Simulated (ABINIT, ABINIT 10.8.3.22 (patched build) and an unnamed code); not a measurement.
# RbH (Fm-3m): one GW calculation in two programs

At matched settings, how closely do two programs agree for RbH (Fm-3m)?

Main program and level: ABINIT 10.8.3.22 (patched build) and the unnamed code; LDA and many-body steps on it, plane waves.

The database entry behind the starting cell differs from later determinations by our own check (0.1 to 0.3 % short, probably kX units), so it need not match the best structure at ambient conditions.

### 1. The structure

The structure is cubic, space group Fm-3m (No. 225). The conventional cell has a = 6.037 Å, b = 6.037 Å, c = 6.037 Å, α = 90.00°, β = 90.00°, γ = 90.00°. Nearest to Rb lie 6 H at 3.02 Å. Nearest to H lie 6 Rb at 3.02 Å. Farther neighbours are not listed.

The cell and positions come from the Crystallography Open Database and are kept as given unless a step says otherwise.

### 2. Empty states on the mesh, 4×4×4 mesh, 141 bands

This step: ABINIT 10.8.3.22 (patched build); DFT, LDA, plane waves, norm-conserving pseudopotentials.

The sums over transitions need many empty states on a uniform mesh; this step solves for them.

run.abi reads:

```
acell 3*1.0 Angstrom
rprim 
  -0.000000000000 3.018500000000 3.018500000000
  3.018500000000 -0.000000000000 3.018500000000
  3.018500000000 3.018500000000 0.000000000000
ntypat 2
znucl 37 1
natom 2
typat 1 2
xred 
  0.000000000000 0.000000000000 0.000000000000
  0.500000000000 0.500000000000 0.500000000000
pp_dirpath "pseudos"
pseudos "Rb.upf, H.upf"
ecut 31
ngkpt 4 4 4
nshiftk 1
shiftk 0 0 0
kptopt 1
chksymbreak 0
iscf -2
irdden 1
istwfk *1
nband 141
nbdbuf 12
tolwfr 1e-09
nstep 60
prtvol 0
indata_prefix "in"
outdata_prefix "out"
tmpdata_prefix "tmp"
```

The run is started by

```bash
abinit run.abi > log
```

Numbers of over 12 decimals in the logs are rounded to 6 here.

Log:

```text
.Version 10.8.3.22 of ABINIT. v10.8.2 released Aug 2026.

 Symmetries : space group Fm -3 m (#225); Bravais cF (face-center cubic)
[... echo of the input left out ...]
== DATASET  1 ==================================================================
-   mpi_nproc: 1, omp_nthreads: -1 (-1 if OMP is not activated)

--- !DatasetInfo
iteration_state: {dtset: 1, }
dimensions: {natom: 2, nkpt: 8, mband: 141, nsppol: 1, nspinor: 1, nspden: 1, mpw: 3119, }
cutoff_energies: {ecut:  31.0, pawecutdg:  -1.0, }
[...]
3.32764    3.32764    3.34072    3.40098    3.40098    3.40098    3.40188    3.40188
   3.40188    3.40420    3.40420    3.40420    3.40424    3.40424    3.40424    3.40614
   3.40614    3.56729    3.56738    3.60480    3.60480
 prteigrs : prtvol=0 or 1, do not print more k-points.

== END DATASET(S) ==============================================================
================================================================================

 -outvars: echo values of variables after computation  --------
            nband         141
             nkpt           8
          spgroup         225
 [... the other variables as echoed above ...]

 Calculation completed.
```

Wall time 2.5 min (1 MPI rank of Intel Xeon Platinum 8259CL at 2.50GHz (Skylake/Cascade Lake), shared host); peak memory 0.12 GiB.

This step gave:

| Property | Result |
| --- | --- |
| gap | 2.536 eV |
| k of the valence top | 0.5, 0, 0 |
| k of the conduction bottom | 0.5, 0, 0 |
| least direct gap | 2.536 eV |
| k points computed | 8 |
| lowest point of the top converged band, above the valence top | 92.3685 eV |

On this mesh the gap is 2.536 eV.

The density comes from a self-consistent run that is not shown.

### 3. Screening, 4×4×4 mesh, 55 bands, screening to 114.3 eV

The RPA dielectric matrix is built and inverted for each q.

This step: RPA screening on LDA, plane waves, norm-conserving pseudopotentials.

run.abi, as its differences from that of step 2:

```diff
@@ -20,10 +20,11 @@
 chksymbreak 0
-iscf -2
-irdden 1
 istwfk *1
-nband 141
-nbdbuf 12
-tolwfr 1e-09
-nstep 60
-prtvol 0
+occopt 1
+irdwfk 1
+optdriver 3
+nband 55
+ecuteps 4.2
+inclvkb 2
+awtr 1
+symchi 1
 indata_prefix "in"
```

The run is started by

```bash
abinit run.abi > log
```

Log:

```text
.Version 10.8.3.22 of ABINIT. v10.8.2 released Aug 2026.

 Symmetries : space group Fm -3 m (#225); Bravais cF (face-center cubic)
[... echo of the input left out ...]
== DATASET  1 ==================================================================
-   mpi_nproc: 1, omp_nthreads: -1 (-1 if OMP is not activated)

--- !DatasetInfo
iteration_state: {dtset: 1, }
dimensions: {natom: 2, nkpt: 8, mband: 55, nsppol: 1, nspinor: 1, nspden: 1, mpw: 3119, }
cutoff_energies: {ecut:  31.0, pawecutdg:  -1.0, }
electrons: {nelect:   1.00000000E+01, charge:   0.00000000E+00, occopt:   1.00000000E+00, tsmear:   1.00000000E-02, }

 SCREENING: Calculation of the susceptibility and dielectric matrices

 Based on a program developped by R.W. Godby, V. Olevano, G. Onida, and L. Reining.
 Incorporated in ABINIT by V. Olevano, G.-M. Rignanese, and M. Torrent.
.Using double precision arithmetic ; gwpc =  8

[... cell and pseudopotentials left out ...]
--------------------------------------------------------------------------------

 ==== K-mesh for the wavefunctions ====
 Number of points in the irreducible wedge :     8
[... list of points left out ...]
 Together with 48 symmetry operations and time-reversal symmetry
 yields    64 points in the full Brillouin Zone.

 ==== Q-mesh for the screening function ====
 Number of points in the irreducible wedge :     8
[... list of points left out ...]
 Together with 48 symmetry operations and time-reversal symmetry
 yields    64 points in the full Brillouin Zone.

 setmesh: FFT mesh size selected  =    27x   27x   27
          total number of points  =        19683

 vcoul_init : cutoff-mode = AUXILIARY_FUNCTION
 q-points for optical limit:   1
     1)      0.000010    0.000020    0.000030

- screening: taking advantage of time-reversal symmetry
- Maximum band index for partially occupied states nbvw = 5
- Remaining bands to be divided among processors   nbcw = 50
- Number of bands treated by each node ~50

 Number of electrons calculated from density =   10.0000; Expected =   10.0000
 average of density, n =  0.026940
 r_s =    2.0694
 omega_plasma =   15.8327 [eV]

 calculating chi0 at frequencies [eV] :
  1    0.000000E+00    0.000000E+00
  2    0.000000E+00    1.583272E+01

--------------------------------------------------------------------------------
  q-point number  1        q = ( 0.000000, 0.000000, 0.000000) [r.l.u.]
--------------------------------------------------------------------------------
[... chi0 elements left out ...]
 For q-point:  0.000010 0.000020 0.000030
  dielectric constant =   2.9004
  dielectric constant without local fields =   3.3185

  Average fulfillment of the sum rule on Im[epsilon] for q-point    1 :     75.62  [%]
[... wings left out ...]
  q-point number  2        q = ( 0.250000, 0.000000, 0.000000) [r.l.u.]
--------------------------------------------------------------------------------
[... chi0 elements left out ...]
  Average fulfillment of the sum rule on Im[epsilon] for q-point    2 :     89.61  [%]

 [... 6 further q-points ...]
```

The job ended after 21 s (1 MPI rank; peak memory 0.23 GiB).

Numbers from this step:

| Item | Value |
| --- | --- |
| ε∞ with local fields, on this mesh, along the program's q direction | 2.900 |
| the same without local fields | 3.318 |
| plasma frequency | 15.83 eV |
| plane waves in the screening matrix | 169 |

Local fields lower ε∞ by 13 %.

### 4. ABINIT, norm-conserving, Godby-Needs plasmon pole

The self-energy is evaluated for the states that the input lists, and the levels follow from it, in one-shot runs by the linearised quasiparticle equation.

This step: G0W0 on LDA, plane waves, norm-conserving pseudopotentials.

run.abi, as its differences from that of step 3:

```diff
@@ -23,8 +23,17 @@
 irdwfk 1
-optdriver 3
+optdriver 4
 nband 55
+gwcalctyp 0
+ecutsigx 31
+symsigma 1
+nkptgw 2
+kptgw 
+  0.5000000000 0.0000000000 0.0000000000
+  0.0000000000 0.0000000000 0.0000000000
+bdgw 
+  3 8
+  2 9
 ecuteps 4.2
-inclvkb 2
-awtr 1
-symchi 1
+irdscr 1
+ppmodel 1
 indata_prefix "in"
```

The run is started by

```bash
abinit run.abi > log
```

Log:

```text
.Version 10.8.3.22 of ABINIT. v10.8.2 released Aug 2026.

 Symmetries : space group Fm -3 m (#225); Bravais cF (face-center cubic)
[... echo of the input left out ...]
== DATASET  1 ==================================================================
-   mpi_nproc: 1, omp_nthreads: -1 (-1 if OMP is not activated)

--- !DatasetInfo
iteration_state: {dtset: 1, }
dimensions: {natom: 2, nkpt: 8, mband: 55, nsppol: 1, nspinor: 1, nspden: 1, mpw: 3119, }
cutoff_energies: {ecut:  31.0, pawecutdg:  -1.0, }
electrons: {nelect:   1.00000000E+01, charge:   0.00000000E+00, occopt:   1.00000000E+00, tsmear:   1.00000000E-02, }

 SIGMA: Calculation of the GW corrections

 Based on a program developped by R.W. Godby, V. Olevano, G. Onida, and L. Reining.
 Incorporated in ABINIT by V. Olevano, G.-M. Rignanese, and M. Torrent.
.Using double precision arithmetic ; gwpc =  8

[... cell and pseudopotentials left out ...]
--------------------------------------------------------------------------------

 ==== K-mesh for the wavefunctions ====
 Number of points in the irreducible wedge :     8
[... list of points left out ...]
 Together with 48 symmetry operations and time-reversal symmetry
 yields    64 points in the full Brillouin Zone.

 ==== Q-mesh for screening function ====
 Number of points in the irreducible wedge :     8
[... list of points left out ...]
 Together with 48 symmetry operations and time-reversal symmetry
 yields    64 points in the full Brillouin Zone.

 vcoul_init : cutoff-mode = AUXILIARY_FUNCTION
 q-points for optical limit:   1
     1)      0.000010    0.000020    0.000030
 setmesh: FFT mesh size selected  =    45x   45x   45
          total number of points  =        91125

 Number of electrons calculated from density =   10.0000; Expected =   10.0000
 average of density, n =  0.026940
 r_s =    2.0694
 omega_plasma =   15.8327 [eV]

 === KS Band Gaps ===
  >>>> For spin  1
   Minimum direct gap =   2.5356 [eV], located at k-point      :   0.5000  0.0000  0.0000
   Fundamental gap    =   2.5356 [eV], Top of valence bands at :   0.5000  0.0000  0.0000
                                       Bottom of conduction at :   0.5000  0.0000  0.0000
 SIGMA fundamental parameters:
 PLASMON POLE MODEL  1
 number of plane-waves for SigmaX                 3119
 number of plane-waves for SigmaC and W            169
 number of plane-waves for wavefunctions          3119
 number of bands                                    55
 number of independent spin polarizations            1
 number of spinorial components                      1
 number of k-points in IBZ                           8
 number of q-points in IBZ                           8
 number of symmetry operations                      48
 number of k-points in BZ                           64
 number of q-points in BZ                           64
 number of frequencies for dSigma/dE                 9
 frequency step for dSigma/dE [eV]                0.25
 number of omega for Sigma on real axis              0
 max omega for Sigma on real axis  [eV]           0.00
 zcut for avoiding poles [eV]                     0.10

 EPSILON^-1 parameters (SCR file):
 dimension of the eps^-1 matrix on file            169
 dimension of the eps^-1 matrix used               169
 number of plane-waves for wavefunctions          3119
 number of bands                                    55
 number of q-points in IBZ                           8
 number of frequencies                               2
 number of real frequencies                          1
 number of imag frequencies                          1

 matrix elements of self-energy operator (all in [eV])

 Perturbative Calculation

--- !SelfEnergy_ee
iteration_state: {dtset: 1, }
kpoint     : [   0.500,    0.000,    0.000, ]
spin       : 1
KS_gap     :    2.536
QP_gap     :    5.019
Delta_QP_KS:    2.483
data: !SigmaeeData |
     Band     E0 <VxcDFT>   SigX SigC(E0)      Z dSigC/dE  Sig(E)    E-E0       E
        3 -10.629 -15.147 -20.890   3.068   0.777  -0.286 -17.227  -2.080 -12.709
        4 -10.629 -15.147 -20.890   3.068   0.777  -0.286 -17.227  -2.080 -12.709
        5  -0.550 -10.050 -13.445   1.529   0.782  -0.279 -11.508  -1.458  -2.008
        6   1.985  -6.866  -2.799  -2.840   0.836  -0.196  -5.841   1.025   3.010
        7   5.472  -8.410  -3.519  -3.074   0.827  -0.209  -6.907   1.503   6.976
        8   5.472  -8.410  -3.519  -3.074   0.827  -0.209  -6.907   1.503   6.976

--- !SelfEnergy_ee
iteration_state: {dtset: 1, }
kpoint     : [   0.000,    0.000,    0.000, ]
spin       : 1
KS_gap     :    8.543
QP_gap     :   10.953
Delta_QP_KS:    2.410
data: !SigmaeeData |
     Band     E0 <VxcDFT>   SigX SigC(E0)      Z dSigC/dE  Sig(E)    E-E0       E
[...]
7   6.044  -8.470  -3.307  -3.236   0.822  -0.216  -6.885   1.585   7.629
        8   6.044  -8.470  -3.307  -3.236   0.822  -0.216  -6.885   1.585   7.629
        9   6.044  -8.470  -3.307  -3.236   0.822  -0.216  -6.885   1.585   7.629

== END DATASET(S) ==============================================================
================================================================================

 -outvars: echo values of variables after computation  --------
           etotal      0.0000000000E+00
            nband          55
             nkpt           8
          spgroup         225
 [... the other variables as echoed above ...]

 Calculation completed.
```

The job ended after 18 s (1 MPI rank; peak memory 0.25 GiB).

Numbers from this step:

* G0W0 gap on the points computed: 5.018 eV
* starting gap on the mesh: 2.536 eV
* k of the valence top: 0.5, 0, 0
* k of the conduction bottom: 0.5, 0, 0
* Z at the valence top: 0.782
* Z at the conduction bottom: 0.836
* least direct G0W0 gap on the computed points: 5.018 eV

The gap on the mesh goes from 2.54 eV to 5.02 eV, a correction of +2.48 eV.

### 5. Screening, 4×4×4 mesh, 55 bands, screening to 114.3 eV

This step: RPA screening on LDA, plane waves, norm-conserving pseudopotentials.

run.abi, as its differences from that of step 4:

```diff
@@ -23,17 +23,14 @@
 irdwfk 1
-optdriver 4
+optdriver 3
 nband 55
-gwcalctyp 0
-ecutsigx 31
-symsigma 1
-nkptgw 2
-kptgw 
-  0.5000000000 0.0000000000 0.0000000000
-  0.0000000000 0.0000000000 0.0000000000
-bdgw 
-  3 8
-  2 9
 ecuteps 4.2
-irdscr 1
-ppmodel 1
+inclvkb 2
+awtr 1
+symchi 1
+gwcalctyp 2
+nfreqre 16
+freqremax 40 eV
+nfreqim 8
+spmeth 1
+nomegasf 120
 indata_prefix "in"
```

The run is started by

```bash
abinit run.abi > log
```

Log:

```text
.Version 10.8.3.22 of ABINIT. v10.8.2 released Aug 2026.

 Symmetries : space group Fm -3 m (#225); Bravais cF (face-center cubic)
[... echo of the input left out ...]
== DATASET  1 ==================================================================
-   mpi_nproc: 1, omp_nthreads: -1 (-1 if OMP is not activated)

--- !DatasetInfo
iteration_state: {dtset: 1, }
dimensions: {natom: 2, nkpt: 8, mband: 55, nsppol: 1, nspinor: 1, nspden: 1, mpw: 3119, }
cutoff_energies: {ecut:  31.0, pawecutdg:  -1.0, }
electrons: {nelect:   1.00000000E+01, charge:   0.00000000E+00, occopt:   1.00000000E+00, tsmear:   1.00000000E-02, }

 SCREENING: Calculation of the susceptibility and dielectric matrices

 Based on a program developped by R.W. Godby, V. Olevano, G. Onida, and L. Reining.
 Incorporated in ABINIT by V. Olevano, G.-M. Rignanese, and M. Torrent.
.Using double precision arithmetic ; gwpc =  8

[... cell and pseudopotentials left out ...]
--------------------------------------------------------------------------------

 ==== K-mesh for the wavefunctions ====
 Number of points in the irreducible wedge :     8
[... list of points left out ...]
 Together with 48 symmetry operations and time-reversal symmetry
 yields    64 points in the full Brillouin Zone.

 ==== Q-mesh for the screening function ====
 Number of points in the irreducible wedge :     8
[... list of points left out ...]
 Together with 48 symmetry operations and time-reversal symmetry
 yields    64 points in the full Brillouin Zone.

 setmesh: FFT mesh size selected  =    27x   27x   27
          total number of points  =        19683

 vcoul_init : cutoff-mode = AUXILIARY_FUNCTION
 q-points for optical limit:   1
     1)      0.000010    0.000020    0.000030

- screening: taking advantage of time-reversal symmetry
- Maximum band index for partially occupied states nbvw = 5
- Remaining bands to be divided among processors   nbcw = 50
- Number of bands treated by each node ~50

 Number of electrons calculated from density =   10.0000; Expected =   10.0000
 average of density, n =  0.026940
 r_s =    2.0694
 omega_plasma =   15.8327 [eV]

 calculating chi0 at frequencies [eV] :
  1    0.000000E+00    0.000000E+00
  2    2.666667E+00    0.000000E+00
  3    5.333333E+00    0.000000E+00
[...]
23    0.000000E+00    4.032318E+01
 24    0.000000E+00    5.677548E+01

--------------------------------------------------------------------------------
  q-point number  1        q = ( 0.000000, 0.000000, 0.000000) [r.l.u.]
--------------------------------------------------------------------------------
[... chi0 elements left out ...]
  [... further frequencies ...]

 No. of calculated frequencies >  15, stop printing
 For q-point:  0.000010 0.000020 0.000030
  dielectric constant =   2.9108
  dielectric constant without local fields =   3.3318

  Average fulfillment of the sum rule on Im[epsilon] for q-point    1 :     75.63  [%]
[... wings left out ...]
  q-point number  2        q = ( 0.250000, 0.000000, 0.000000) [r.l.u.]
--------------------------------------------------------------------------------
[... chi0 elements left out ...]
  [... further frequencies ...]

 No. of calculated frequencies >  15, stop printing
  Average fulfillment of the sum rule on Im[epsilon] for q-point    2 :     89.62  [%]

 [... 6 further q-points ...]
```

Run time: 32 s. Hardware: 1 MPI rank; peak memory 0.29 GiB.

Numbers from this step:

| Property | Result |
| --- | --- |
| ε∞ with local fields, on this mesh, along the program's q direction | 2.911 |
| the same without local fields | 3.332 |
| plasma frequency | 15.83 eV |
| plane waves in the screening matrix | 169 |

(Continued in part 2 of 2.)

[Paths, hosts, dates, memory and timing lines, banners, echoed tables and standing remarks are left out of the program output.]

[Logs are printed without paths, hosts, clocks, repeated set-up lines and the standing remarks that a program may print on its own settings, such as how far it seeks lower states.]

[Runs of the session that timed out or met a known fault of the program may be left out.]

[Hosts, paths, dates, database ids (printed as entryN), source tags and the programs' standing remarks are cut or masked in the printed files.]

[G0W0 gaps are taken among the corrected bands and points alone; a level outside them can change the order at an edge.]

[Where the unnamed code stands beside ABINIT at settings called matched, ABINIT's density can come from a denser mesh and the files from another edition; pairs whose starting gaps differed by over 0.03 eV were left out, so agreement reads better than it is.]
